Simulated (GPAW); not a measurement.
## HgS (P3_221): G0W0 with GPAW, start to end

Aim: the G0W0 gap of HgS (P3_221) on PBE, step by step.

Main program and level: GPAW 26.7.0; PBE and many-body steps on it, plane waves.

## Step 1: The structure

The structure is trigonal, space group P3_221 (No. 154). The conventional cell has a = 4.431 Å, b = 4.431 Å, c = 9.746 Å, α = 90.00°, β = 90.00°, γ = 120.00°. Hg has 2 S at 2.39 Å nearest. Nearest to S lie 2 Hg at 2.39 Å. Farther neighbours and most contacts between anions are not listed.

The cell and positions are those that the Materials Project relaxed with its own functionals (PBE, PBE+U or r2SCAN), kept fixed. Spin-orbit coupling is left out unless a step names it.

## Step 2: Ground state

This step: GPAW 26.7.0; DFT, PBE, plane waves, PAW.

The ground-state density comes first.

File run.py:

```python
import json
import numpy as np
from gpaw.mpi import world
from ase import Atoms
from gpaw import GPAW, PW, FermiDirac

atoms = Atoms(['Hg', 'Hg', 'Hg', 'S', 'S', 'S'],
    cell=[[4.4307081365, 0.0000000000, 0.0000000000],
      [-2.2153540683, 3.8371058030, 0.0000000000],
      [0.0000000000, 0.0000000000, 9.7455910000]],
    scaled_positions=[[0.2415500000, 0.0000000000, 0.6666666667],
      [0.7584500000, 0.7584500000, 0.0000000000],
      [0.0000000000, 0.2415500000, 0.3333333333],
      [0.5434880000, 0.0000000000, 0.1666666667],
      [0.4565120000, 0.4565120000, 0.5000000000],
      [0.0000000000, 0.5434880000, 0.8333333333]],
    pbc=(True, True, True))
calc = GPAW(mode=PW(450),
    xc='PBE',
    kpts={'size': (6, 6, 4), 'gamma': True},
    occupations=FermiDirac(0.001),
    nbands=-9,
    convergence={'density': 1e-6, 'bands': -3},
    maxiter=100,
    txt='gs.txt')
atoms.calc = calc
res = {'energy': atoms.get_potential_energy()}
kpts = calc.get_ibz_k_points()
res['kpts'] = kpts
res['eigenvalues'] = [calc.get_eigenvalues(kpt=k) for k in range(len(kpts))]
res['n_electrons'] = calc.get_number_of_electrons()
calc.write('gs.gpw')

if world.rank == 0:
    with open('result.json', 'w') as f:
        json.dump(res, f, default=lambda x: x.tolist())
```

On the command line:

```sh
$ mpirun -n 4 gpaw python run.py
```

Numbers of over 12 decimals in the logs are rounded to 6 here.

What it wrote:

```text
__  _  _
 | _ |_)|_||  |
 |__||  | ||/\| - 26.7.0

Input parameters:
  mode=PW(ecut=450.000000),
  convergence={'density': 1e-06, 'bands': -3},
  kpts=MonkhorstPack(size=(6, 6, 4), gamma=True),
  maxiter=100,
  nbands=-9,
  occupations=Occupations(name='fermi-dirac', width=0.001, fixmagmom=False),
  xc=XC(name='PBE')
  [... matrices ...]
Diagonalizing LCAO Hamiltonian
Converting LCAO to pw mode

        S

             Hg
              S

         Hg

                S
                Hg

Atoms  # Å, Bohr magnetons
|   | symbol |         x |        y |        z |    initial magnetic moments |
| 0 |     Hg |  1.070238 | 0.000000 | 6.497061 | ( 0.0000,  0.0000,  0.0000) |
| 1 |     Hg |  1.680235 | 2.910253 | 0.000000 | ( 0.0000,  0.0000,  0.0000) |
| 2 |     Hg | -0.535119 | 0.926853 | 3.248530 | ( 0.0000,  0.0000,  0.0000) |
| 3 |      S |  2.408037 | 0.000000 | 1.624265 | ( 0.0000,  0.0000,  0.0000) |
| 4 |      S |  1.011336 | 1.751685 | 4.872795 | ( 0.0000,  0.0000,  0.0000) |
| 5 |      S | -1.204018 | 2.085421 | 8.121326 | ( 0.0000,  0.0000,  0.0000) |

Unit cell  # Å
| periodic |         x |        y |        z |  lengths |     angles |
|      yes |  4.430708 | 0.000000 | 0.000000 | 4.430708 |  90.000000 |
|      yes | -2.215354 | 3.837106 | 0.000000 | 4.430708 |  90.000000 |
|      yes |  0.000000 | 0.000000 | 9.745591 | 9.745591 | 120.000000 |

Number of symmetries: 2
Symmetry operations  # r_c * U_cc + t_c -> r_c
|   | kind |            matrix            |
| 0 |  E   |  1, 0, 0,  0, 1, 0,  0, 0, 1 |
| 1 |  C2  |  0, 1, 0,  1, 0, 0,  0, 0,-1 |

BZ-sampling:
  Number of BZ points: 144
  Number of IBZ points: 47

  Monkhorst-Pack size: [6, 6, 4]
  Monkhorst-Pack shift: [0.083333, 0.083333, 0.125]

K-points  # in reciprocal-cell coordinates
|     |                                coordinates |     weight |
|   0 | (  0.00000000,   0.00000000,   0.00000000) | 0.00694444 |
|   1 | (  0.00000000,   0.00000000,   0.25000000) | 0.01388889 |
|   2 | (  0.00000000,   0.00000000,   0.50000000) | 0.00694444 |
|   3 | (  0.16666667,  -0.16666667,  -0.25000000) | 0.01388889 |
|   4 | (  0.16666667,  -0.16666667,   0.00000000) | 0.01388889 |
|   5 | (  0.16666667,  -0.16666667,   0.25000000) | 0.01388889 |
|   6 | (  0.16666667,  -0.16666667,   0.50000000) | 0.01388889 |
|   7 | (  0.16666667,   0.00000000,  -0.25000000) | 0.02777778 |
|   8 | (  0.16666667,   0.00000000,   0.00000000) | 0.02777778 |
|   9 | (  0.16666667,   0.00000000,   0.25000000) | 0.02777778 |
| ... |                                            |            |
|  46 | (  0.50000000,   0.50000000,   0.50000000) | 0.00694444 |

Plane wave coefficients: 3651
Cutoff: 450.000000 eV

Spin-components: 1 (collinear spins)
Bands:           45
Projectors:      33
Spin-degeneracy: 2
Datatype:        complex128

  Storage: CPU
  Wave functions: 123_549_840 bytes (30_887_460 per core)
  Projectors: 71_384_352 bytes (17_846_088 per core)
  [... matrices ...]
Parallelization:
  kpt:    4
  domain: 1
  band:   1

Density:
  Valence electrons: 72.0
  Components: 1
  Grid points: [24 24 48]
  Charge: 0.0  # |e|

Potential:
  Grid points: [24 24 48]

species:
  Hg:
    name:    Mercury
    Z:       80.0
    valence: 18
    core:    62
    charge:  0.0  # [|e|]
    compensation charges:
      type: gauss
      rc: 0.41  # [Å]
      lmax: 2
    cutoffs:
      filter: 2.17  # [Å]
      core: 2.06  # [Å]
    projectors
    | kind |    occ | energy [eV] | rcut [Å] |
    |   6s |  2.000 |      -6.783 |    1.307 |
    |   5p |  6.000 |     -66.572 |    1.291 |
    |   6p |  0.000 |      -1.056 |    1.291 |
    |   5d | 10.000 |      -9.891 |    1.302 |
    |    s |        |      20.429 |    1.307 |
    |    d |        |      17.320 |    1.302 |

    Using partial waves for Hg as LCAO basis

  S:
    name:    Sulfur
    Z:       16.0
    valence: 6
    core:    10
    charge:  0.0  # [|e|]
    compensation charges:
      type: gauss
      rc: 0.24  # [Å]
      lmax: 2
    cutoffs:
      filter: 1.77  # [Å]
      core: 1.66  # [Å]
    projectors
    | kind |    occ | energy [eV] | rcut [Å] |
    |   3s |  2.000 |     -17.254 |    0.974 |
    |   3p |  4.000 |      -7.008 |    0.979 |
    |    s |        |       9.957 |    0.974 |
    |    p |        |      20.203 |    0.979 |
    |    d |        |       0.000 |    0.900 |

    Using partial waves for S as LCAO basis

Reference energy: -1632040.195875  # eV

eigensolver:
  PPCG
  Converge bands: -3
  niter=2

density mixing:
  MSR1-Mixer
  Pratt-step length: 0.05
  Maximum mixing coefficient: 0.75
  Old densities: 10
  SVD Regularization: 0.005
  Good broyden scale: 1.0
  Trust region scale: 1.0
  Backstep threshold: 4.0
  History deletion threshold: 6.0
  Fourier metric: weight=20.0, sigma=0.015

occupation numbers:
  Fermi-Dirac:
    width: 0.0010  # eV

poisson solver:
  ecut: 3600.000000  # eV

xc functional:
  name: PBE with 2 nearest neighbor stencil

Initialization done in: 2.350 s

convergence criteria:
- Maximum integral of absolute [dens]ity change: 1e-06 electrons / valence electron
- Maximum [total energy] change in last 3 cyles: 0.0005 eV / valence electron
- Maximum integral of absolute [eigenst]ate change: 4e-08 eV^2 / valence electron
maximum number of iterations: 100

SCF iterations
|iter     |     time |      energy | eigst |  dens |
|iter:   1|  |  -17.511798 | +0.36 |       |
|iter:   2|  |  -17.141361 | -0.73 | -1.25 |
|iter:   3|  |  -15.946108 | -0.93 | -1.30 |
|iter:   4|  |  -15.954410 | -1.90 | -1.72 |
|iter:   5|  |  -15.974355c| -2.50 | -2.11 |
|iter:   6|  |  -15.977020c| -3.33 | -2.93 |
|iter:   7|  |  -15.977379c| -3.80 | -3.51 |
|iter:   8|  |  -15.977329c| -4.37 | -3.53 |
|iter:   9|  |  -15.977346c| -4.97 | -4.14 |
|iter:  10|  |  -15.977347c| -5.90 | -4.70 |
|iter:  11|  |  -15.977347c| -6.63 | -5.22 |
|iter:  12|  |  -15.977347c| -7.35 | -5.52 |
|iter:  13|  |  -15.977347c| -7.70c| -5.92 |
|iter:  14|  |  -15.977347c| -8.02c| -6.27c|

Converged in 14 steps
SCF loop duration: 52.360 s (3.740 s/step)
Energy contributions relative to reference atoms: (reference = -1632040.195875)
  [... matrices ...]
Energy contributions:
  Kinetic:          68.804194
  Coulomb:         -57.731625
  Zero:             -6.282649
  External:          0.000000
  Xc:              -20.767268
  Entropy:          -0.000000
  Spinorbit:         0.000000
  ----------------------------
  Free energy:     -15.977347
  Extrapolated:    -15.977347

dipole moment: (-14.785097, -25.608539, -33.746061)  # |e|*Ang

Fermi level: 3.493
Eigenvalues  # (at kpt = [0.000, 0.000, 0.000])
| band index |      eig [eV] | occ [0-2] |
|          0 |       -59.703 |     2.000 |
|        ... |               |           |
|         28 |        -0.629 |     2.000 |
|         29 |         1.370 |     2.000 |
|         30 |         1.396 |     2.000 |
|         31 |         1.743 |     2.000 |
|         32 |         1.743 |     2.000 |
|         33 |         2.836 |     2.000 |
|         34 |         2.929 |     2.000 |
|         35 |         2.929 |     2.000 |
|         36 |         4.652 |     0.000 |
[...]
|         40 |         7.685 |     0.000 |
|         41 |         8.486 |     0.000 |
|         42 |         9.470 |     0.000 |
|         43 |         9.470 |     0.000 |
|         44 |        10.271 |     0.000 |

Gap: 1.697 eV
Transition (v -> c):
  (s=0, k=1, n=35, [0.00, 0.00, 0.25]) -> (s=0, k=0, n=36, [0.00, 0.00, 0.00])
Direct/indirect transitions are different
Direct gap: 1.723 eV
Transition at: (s=0, k=0, n=35, [0.00, 0.00, 0.00])
# Writing to gs.gpw (mode='')
  [... matrices ...]
```

Wall time 57 s (4 MPI ranks of Arm Neoverse V1, shared host); peak memory 0.94 GiB.

Numbers from this step:

```
total energy               : -15.98 eV
gap                        : 1.697 eV
k of the valence top       : 0, 0, 0.25
k of the conduction bottom : 0, 0, 0
least direct gap           : 1.723 eV
```

The gap is indirect, with the least direct gap 0.03 eV higher.

## Step 3: Bands along the symmetry lines

The cheap functional maps the bands first; the places of the edges decide which points the dearer methods must see.

File run.py:

```python
import json
import numpy as np
from gpaw.mpi import world
from gpaw import GPAW

path = [[0.000000, 0.000000, 0.000000],
    [0.062500, 0.000000, 0.000000],
    [0.125000, 0.000000, 0.000000],
    [0.187500, 0.000000, 0.000000],
    [0.250000, 0.000000, 0.000000],
    [0.312500, 0.000000, 0.000000],
    [0.375000, 0.000000, 0.000000],
    [0.437500, 0.000000, 0.000000],
    [0.500000, 0.000000, 0.000000],
    [0.479167, 0.041667, 0.000000],
    [0.458333, 0.083333, 0.000000],
    [0.437500, 0.125000, 0.000000],
    [0.416667, 0.166667, 0.000000],
    [0.395833, 0.208333, 0.000000],
    [0.375000, 0.250000, 0.000000],
    [0.354167, 0.291667, 0.000000],
    [0.333333, 0.333333, 0.000000],
    [0.291667, 0.291667, 0.000000],
    [0.250000, 0.250000, 0.000000],
    [0.208333, 0.208333, 0.000000],
    [0.166667, 0.166667, 0.000000],
    [0.125000, 0.125000, 0.000000],
    [0.083333, 0.083333, 0.000000],
    [0.041667, 0.041667, 0.000000],
    [0.000000, 0.000000, 0.000000],
    [0.000000, 0.000000, 0.062500],
    [0.000000, 0.000000, 0.125000],
    [0.000000, 0.000000, 0.187500],
    [0.000000, 0.000000, 0.250000],
    [0.000000, 0.000000, 0.312500],
    [0.000000, 0.000000, 0.375000],
    [0.000000, 0.000000, 0.437500],
    [0.000000, 0.000000, 0.500000],
    [0.062500, 0.000000, 0.500000],
    [0.125000, 0.000000, 0.500000],
    [0.187500, 0.000000, 0.500000],
    [0.250000, 0.000000, 0.500000],
    [0.312500, 0.000000, 0.500000],
    [0.375000, 0.000000, 0.500000],
    [0.437500, 0.000000, 0.500000],
    [0.500000, 0.000000, 0.500000],
    [0.479167, 0.041667, 0.500000],
    [0.458333, 0.083333, 0.500000],
    [0.437500, 0.125000, 0.500000],
    [0.416667, 0.166667, 0.500000],
    [0.395833, 0.208333, 0.500000],
    [0.375000, 0.250000, 0.500000],
    [0.354167, 0.291667, 0.500000],
    [0.333333, 0.333333, 0.500000],
    [0.291667, 0.291667, 0.500000],
    [0.250000, 0.250000, 0.500000],
    [0.208333, 0.208333, 0.500000],
    [0.166667, 0.166667, 0.500000],
    [0.125000, 0.125000, 0.500000],
    [0.083333, 0.083333, 0.500000],
    [0.041667, 0.041667, 0.500000],
    [0.000000, 0.000000, 0.500000],
    [0.500000, 0.000000, 0.500000],
    [0.500000, 0.000000, 0.437500],
    [0.500000, 0.000000, 0.375000],
    [0.500000, 0.000000, 0.312500],
    [0.500000, 0.000000, 0.250000],
    [0.500000, 0.000000, 0.187500],
    [0.500000, 0.000000, 0.125000],
    [0.500000, 0.000000, 0.062500],
    [0.500000, -0.000000, 0.000000],
    [0.333333, 0.333333, 0.500000],
    [0.333333, 0.333333, 0.437500],
    [0.333333, 0.333333, 0.375000],
    [0.333333, 0.333333, 0.312500],
    [0.333333, 0.333333, 0.250000],
    [0.333333, 0.333333, 0.187500],
    [0.333333, 0.333333, 0.125000],
    [0.333333, 0.333333, 0.062500],
    [0.333333, 0.333333, 0.000000]]
calc = GPAW('gs.gpw').fixed_density(kpts=path,
    symmetry='off',
    nbands=46,
    convergence={'bands': 42},
    txt='bands.txt')
res = {}
kpts = calc.get_ibz_k_points()
res['kpts'] = kpts
res['eigenvalues'] = [calc.get_eigenvalues(kpt=k) for k in range(len(kpts))]
res['n_electrons'] = calc.get_number_of_electrons()

if world.rank == 0:
    with open('result.json', 'w') as f:
        json.dump(res, f, default=lambda x: x.tolist())
```

On the command line:

```sh
$ mpirun -n 4 gpaw python run.py
```

What it wrote:

```text
Diagonalizing LCAO Hamiltonian
Converting LCAO to pw mode
convergence criteria:
- Maximum integral of absolute [eigenst]ate change: 4e-08 eV^2 / valence electron
maximum number of iterations: 100

SCF iterations
|iter     |     time |      energy | eigst |  dens |
|iter:   1|  |             | +0.40 |       |
|iter:   2|  |             | -0.79 |       |
|iter:   3|  |             | -1.96 |       |
[...]
|iter:  10|  |             | -6.41 |       |
|iter:  11|  |             | -7.10 |       |
|iter:  12|  |             | -7.54c|       |
SCF steps: 12
  __  _  _
 | _ |_)|_||  |
 |__||  | ||/\| - 26.7.0

Input parameters:
  mode=PW(ecut=450.000000),
  convergence={'bands': 42},
  gpts=array([24, 24, 48]),
  kpts=KPoints(kpts=array([[ 0.      ,  0.      ,  0.      ],
         [ 0.0625  ,  0.      ,  0.      ],
         [ 0.125   ,  0.      ,  0.      ],
         [ 0.1875  ,  0.      ,  0.      ],
[...]
[ 0.479167,  0.041667,  0.      ],
         [ 0.458333,  0.083333,  0.      ],
[...]
[ 0.416667,  0.166667,  0.      ],
[...]
[ 0.5     ,  0.      ,  0.0625  ],
         [ 0.5     , -0.      ,  0.      ],
[...]
[ 0.333333,  0.333333,  0.125   ],
         [ 0.333333,  0.333333,  0.0625  ],
         [ 0.333333,  0.333333,  0.      ]])),
  maxiter=100,
  nbands=46,
  occupations=Occupations(name='fermi-dirac', width=0.001, fixmagmom=False),
  parallel={},
  symmetry=Symmetry(point_group=False, time_reversal=False),
  xc=XC(name='PBE')
```

Elapsed: 70 s, on 4 MPI ranks; peak memory 1.1 GiB; 4.6 min of CPU time.

This step gave:

```
gap                        : 1.696 eV
k of the valence top       : 0, 0, 0.3125
k of the conduction bottom : 0, 0, 0
least direct gap           : 1.723 eV
```

The gap is 1.696 eV, −0.001 eV from the run before at this level.

The electronic bands at the labelled points (eV, zero at the top of the highest filled band):

| point | band 33 | band 34 | band 35 | band 36 | band 37 | band 38 | band 39 | band 40 |
| --- | --- | --- | --- | --- | --- | --- | --- | --- |
| Γ | -1.21 | -0.12 | -0.03 | -0.03 | 1.70 | 3.45 | 3.45 | 4.73 |
| halfway | -1.27 | -0.77 | -0.39 | -0.16 | 2.49 | 3.32 | 3.86 | 4.02 |
| M | -1.56 | -0.75 | -0.53 | -0.40 | 2.30 | 3.20 | 3.34 | 3.55 |
| halfway | -1.57 | -0.76 | -0.65 | -0.58 | 2.53 | 3.12 | 3.54 | 4.18 |
| K | -2.13 | -0.80 | -0.58 | -0.58 | 2.90 | 3.04 | 3.04 | 5.23 |
| halfway | -1.34 | -0.74 | -0.74 | -0.18 | 2.75 | 3.25 | 3.74 | 4.49 |
| Γ | -1.21 | -0.12 | -0.03 | -0.03 | 1.70 | 3.45 | 3.45 | 4.73 |
| halfway | -1.17 | -0.08 | -0.06 | 0.00 | 1.93 | 3.11 | 3.33 | 4.60 |
| A | -1.13 | -0.08 | -0.02 | -0.02 | 2.49 | 2.49 | 3.21 | 4.63 |
| halfway | -1.24 | -0.62 | -0.43 | -0.20 | 2.68 | 2.96 | 3.79 | 4.11 |
| L | -1.45 | -1.36 | -0.45 | -0.44 | 2.40 | 3.10 | 3.32 | 4.07 |
| halfway | -1.68 | -1.34 | -0.78 | -0.43 | 2.74 | 3.11 | 3.82 | 4.05 |
| H | -1.73 | -1.31 | -1.31 | -0.50 | 3.11 | 3.49 | 3.49 | 4.89 |
| halfway | -1.30 | -0.66 | -0.54 | -0.33 | 2.75 | 3.01 | 3.78 | 4.58 |
| A | -1.13 | -0.08 | -0.02 | -0.02 | 2.49 | 2.49 | 3.21 | 4.63 |
| jump to L | -1.45 | -1.36 | -0.45 | -0.44 | 2.40 | 3.10 | 3.32 | 4.07 |
| halfway | -1.53 | -1.02 | -0.52 | -0.41 | 2.52 | 2.79 | 3.49 | 3.83 |
| M | -1.56 | -0.75 | -0.53 | -0.40 | 2.30 | 3.20 | 3.34 | 3.55 |
| jump to H | -1.73 | -1.31 | -1.31 | -0.50 | 3.11 | 3.49 | 3.49 | 4.89 |
| halfway | -1.89 | -1.01 | -1.01 | -0.45 | 3.01 | 3.15 | 3.34 | 5.07 |
| K | -2.13 | -0.80 | -0.58 | -0.58 | 2.90 | 3.04 | 3.04 | 5.23 |

## Step 4: Empty states on the mesh, 3×3×2 mesh, 386 bands

The sums over transitions need many empty states on a uniform mesh; this step solves for them.

File run.py:

```python
import json
import numpy as np
from gpaw.mpi import world
from gpaw import GPAW

calc = GPAW('gs.gpw').fixed_density(kpts={'size': (3, 3, 2), 'gamma': True},
    parallel={'domain': 1, 'band': 1},
    txt='nscf.txt')
calc.diagonalize_full_hamiltonian(nbands=386)
calc.write('full.gpw', mode='all')
res = {}
kpts = calc.get_ibz_k_points()
res['kpts'] = kpts
res['eigenvalues'] = [calc.get_eigenvalues(kpt=k) for k in range(len(kpts))]
res['n_electrons'] = calc.get_number_of_electrons()

if world.rank == 0:
    with open('result.json', 'w') as f:
        json.dump(res, f, default=lambda x: x.tolist())
```

On the command line:

```sh
$ mpirun -n 4 gpaw python run.py
```

What it wrote:

```text
Diagonalizing LCAO Hamiltonian
Converting LCAO to pw mode
convergence criteria:
- Maximum integral of absolute [eigenst]ate change: 4e-08 eV^2 / valence electron
maximum number of iterations: 100

SCF iterations
|iter     |     time |      energy | eigst |  dens |
|iter:   1|  |             | +0.41 |       |
|iter:   2|  |             | -0.78 |       |
|iter:   3|  |             | -1.93 |       |
[...]
|iter:   9|  |             | -6.46 |       |
|iter:  10|  |             | -7.05 |       |
|iter:  11|  |             | -7.55c|       |
SCF steps: 11
  __  _  _
 | _ |_)|_||  |
 |__||  | ||/\| - 26.7.0

Input parameters:
  mode=PW(ecut=450.000000),
  convergence={'density': 1e-06, 'bands': -3},
  gpts=array([24, 24, 48]),
  kpts=MonkhorstPack(size=(3, 3, 2), gamma=True),
  maxiter=100,
  nbands=45,
  occupations=Occupations(name='fermi-dirac', width=0.001, fixmagmom=False),
  parallel={'domain': 1, 'band': 1},
  xc=XC(name='PBE')
Matrix size: 3651x3651
# Writing to full.gpw (mode='all')
  [... matrices ...]

timing:  # [seconds]
  Total: 88.520  # ━━━━━━━━━━━━━━━━━━━━━━━━━━━━━━━━━━━━━━━━━━━━━━━━━━━━━━━━━━
```

Wall time 98 s (4 MPI ranks); peak memory 4.9 GiB.

This step gave:

| Property | Result |
| --- | --- |
| gap | 1.712 eV |
| k of the valence top | 0, 0, 0.5 |
| k of the conduction bottom | 0, 0, 0 |
| least direct gap | 1.723 eV |
| k points computed | 8 |
| lowest point of the top converged band, above the valence top | 88.3864 eV |

On this mesh the gap is 1.712 eV.

(Continued in part 2 of 2.)

[Paths, hosts, dates, memory and timing lines, banners, echoed tables and standing remarks are left out of the program output.]

[Logs are printed without paths, hosts, clocks, repeated set-up lines and the standing remarks that a program may print on its own settings, such as how far it seeks lower states.]

[Runs of the session that timed out or met a known fault of the program may be left out.]

[Hosts, paths, dates, database ids (printed as entryN), source tags and the programs' standing remarks are cut or masked in the printed files.]
